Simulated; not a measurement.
# CsCoO2: exchange against strain, a fit and a prediction

How does one exchange coupling of CsCoO2 follow strain? One row of the series is withheld as a test of the fit.

Program: an electronic-structure code. Level of theory: LDA with U = 3.5 eV on Co d; plane-wave spin-polarised DFT, collinear, default PAW files, exchange couplings from one run's states. Results are calculated unless marked as measured.

In doubt: warnings of the run leave room for a lower electronic state (in some of the runs), so energies may not be the lowest and differences between runs may mislead.

### 1. The structure

The structure is cubic, space group Fd-3m (No. 227). The conventional cell has a = 8.460 Å, b = 8.460 Å, c = 8.460 Å, α = 90.00°, β = 90.00°, γ = 90.00°. Nearest to Cs lie 12 O at 3.51 Å and 4 Co at 3.66 Å and 4 Cs at 3.66 Å. Co has 4 O at 1.83 Å nearest. Nearest to O lie 2 Co at 1.83 Å and 6 Cs at 3.51 Å. Farther neighbours and most contacts between anions are not listed.

### 2. The reference run

Contents of input.yaml:

```yaml
crystal:
  lattice:
    - [0.0, 4.2299804721, 4.2299804721]
    - [4.2299804721, 0.0, 4.2299804721]
    - [4.2299804721, 4.2299804721, 0.0]
  atoms:
    - { symbol: Cs, position: [0.5, 0.5, 0.5] }
    - { symbol: Cs, position: [0.75, 0.75, 0.75] }
    - { symbol: Co, position: [0.25, 0.25, 0.25], spin: 2.7 }
    - { symbol: Co, position: [0.0, 0.0, 0.0], spin: -1.9 }
    - { symbol: O, position: [0.125, 0.125, 0.125] }
    - { symbol: O, position: [0.625, 0.125, 0.125] }
    - { symbol: O, position: [0.125, 0.125, 0.625] }
    - { symbol: O, position: [0.125, 0.625, 0.125] }
magnetization:
  spin_polarized: true
kpoints:
  mp_grid: { grid: [6, 6, 6] }
  band_path:
    path:
      - [0.0, 0.0, 0.0]
      - [-0.5, -0.5, 0.0]
      - [-0.375, -0.375, 0.25]
      - [-0.375, 0.0, 0.375]
      - [0.0, 0.0, 0.0]
      - [0.0, 0.0, 0.5]
      - [-0.5, -0.25, 0.25]
    npoints: 11
hamiltonian:
  xc: lda
  hubbard:
    sites: [{ species: Co, l: d, u_eff: 3.5, starting_ns: occupation_matrices }]
    projectors: ortho-atomic
scf:
  occupations: { method: fermi_dirac, width: 0.1 }
  lower_state_search: "off"
output:
  write_bands: true
  eigenstates:
    nscf_kmesh: { grid: [8, 8, 8] }
    top_band: c57
    exchange_couplings: { magnetic: [{ species: Co }] }
checkpoint:
  read: ground.run
```

On the command line:

```
dft run input.yaml --threads 4 --pin off --max-ram 8192MiB --backend cpu --events-out ev --progress --plain --runs-dir out
```

Numbers of over 12 decimals in the logs are rounded to 6 here.

Log:

```text
[...]
k-point 0 ↑: bands = [... 34 lower, 5.3173, 5.3173, 5.3173, 6.9478, 6.9478, 9.5631, 9.9638, 9.9638, ... 7 higher]
  k-point 1 ↑: bands = [... 34 lower, 5.3189, 5.4869, 5.4869, 6.9690, 6.9690, 9.6699, 9.9366, 9.9366, ... 7 higher]
  k-point 2 ↑: bands = [... 34 lower, 5.3233, 5.6271, 5.6271, 7.0177, 7.0177, 9.4532, 9.8877, 9.8877, ... 7 higher]
  k-point 15 ↓: bands = [... 34 lower, 6.4178, 6.4396, 6.4991, 7.5757, 7.7637, 8.1369, 8.4984, 8.5136, ... 7 higher]
Occupation matrices written to <dir>
[key lines of the parts left out:]
SCF converged after 23 iterations
Magnetization: 1.8693 μB (38.9347 up, 37.0653 down)
Free energy (F): -23351.047657 eV
Fermi energy:    7.352934 eV
```

Elapsed: 8.9 min, on 4 threads of Arm Neoverse V1, shared host; peak memory 2.7 GiB; 35 min of CPU time.

The state is ferrimagnetic, the couplings are taken by the formula for constrained moments, and E = −Σ J_ij e_i·e_j over ordered pairs of unit vectors. The series follows the Co–Co pairs at 3.66 Å that are the strongest in this run. The other runs scale the cell and the atoms with it by 1 + ε, without relaxing, and converge the same order anew.

### 3. The series

| strain ε (%) | J (meV) | mean-field temperature (K) | largest moment (μB) | cheapest rotation on the mesh | gap |
| --- | --- | --- | --- | --- | --- |
| -4 | -20.68 | 888 | 2.56 | not negative | open |
| -2 | ? | ? | ? | ? | ? |
| 0 | -17.04 | 643 | 2.67 | not negative | open |
| +2 | -15.38 | 553 | 2.70 | not negative | open |

The cheapest rotation is the lowest energy of a small turn of the moments; a negative one marks a state that is not the lowest by its couplings. Wanted: J at strain ε = -2 %.

### 4. The fit

J is a net of several terms, and no law is assured; as a first guess try a power of the distance, |J| ∝ d^(−n), a straight line of ln|J| against ln(1 + ε): ln|J| = a + b ln(1 + ε), with n = −b.

| x = ln(1 + ε) | y = ln\|J\| | x − x̄ | y − ȳ | fit |
| --- | --- | --- | --- | --- |
| -0.04082 | 3.029 | -0.0338 | 0.163 | 3.030 |
| 0 | 2.836 | 0.00701 | -0.0304 | 2.832 |
| 0.01980 | 2.733 | 0.0268 | -0.133 | 2.736 |

With x̄ = -0.007006 and ȳ = 2.866, least squares gives b = Σ(x − x̄)(y − ȳ)/Σ(x − x̄)² = -4.863 and a = ȳ − b x̄ = 2.832. At x = -0.02020 the line gives y = 2.930, so J = -18.7 meV.

### 5. Summary of results

* J predicted by the fit: -18.7 meV
* J of the withheld run: -18.9 meV
* mean-field temperature of the withheld run: 754 K
* largest moment of the withheld run: 2.62 μB
* its cheapest rotation and gap: not negative, open

**Reading.** The fit predicts -18.7 meV, and the withheld run gave -18.9 meV: a miss of under 1 %. The line holds the rows used within 1 % of J. The mean exponent is n = 4.9; between neighbouring rows it runs from 4.7 to 5.2.

What this leaves open: Computed site moments are counted inside spheres whose size follows the cell. Atoms were strained with the cell and not relaxed. Temperatures are mean-field values for classical spins, which lie above the model's own transition. Against total energies, these couplings put the other orders at 47 meV («antiferro q=(0,0,1/2) +−−+», self-consistent 35), 117 meV («antiferro q=(0,0,1/2) +−+−», self-consistent 166) and 140 meV («ferro ++», self-consistent 255) a magnetic atom above «antiferro +−» (free energies at a smearing of 0.1 eV; pairs out to 11.0 Å, the last 1 Å of which moves the sums by up to 0.23 meV; q in fractions of the reciprocal vectors of the smallest cell; some runs did not keep their typed orbital occupations). The cell is a computed entry of a database, at its computed volume; whether it is the phase that this substance takes at low temperature was not checked, so the results belong to this structure alone. The program's own search for lower states was off in the run that this rests on.

[Logs and program files are shortened in this print: banners, set-up blocks, solver, clock and traceback lines can be left out without a mark of their own.]

[Logs are printed without paths, hosts, clocks, repeated set-up lines and the standing remarks that a program may print on its own settings, such as how far it seeks lower states.]

[Hosts, paths, dates, database ids (printed as entryN), source tags and the programs' standing remarks are cut or masked in the printed files.]

[Where a cell is said to come from a database of computed structures, the database is the Materials Project.]
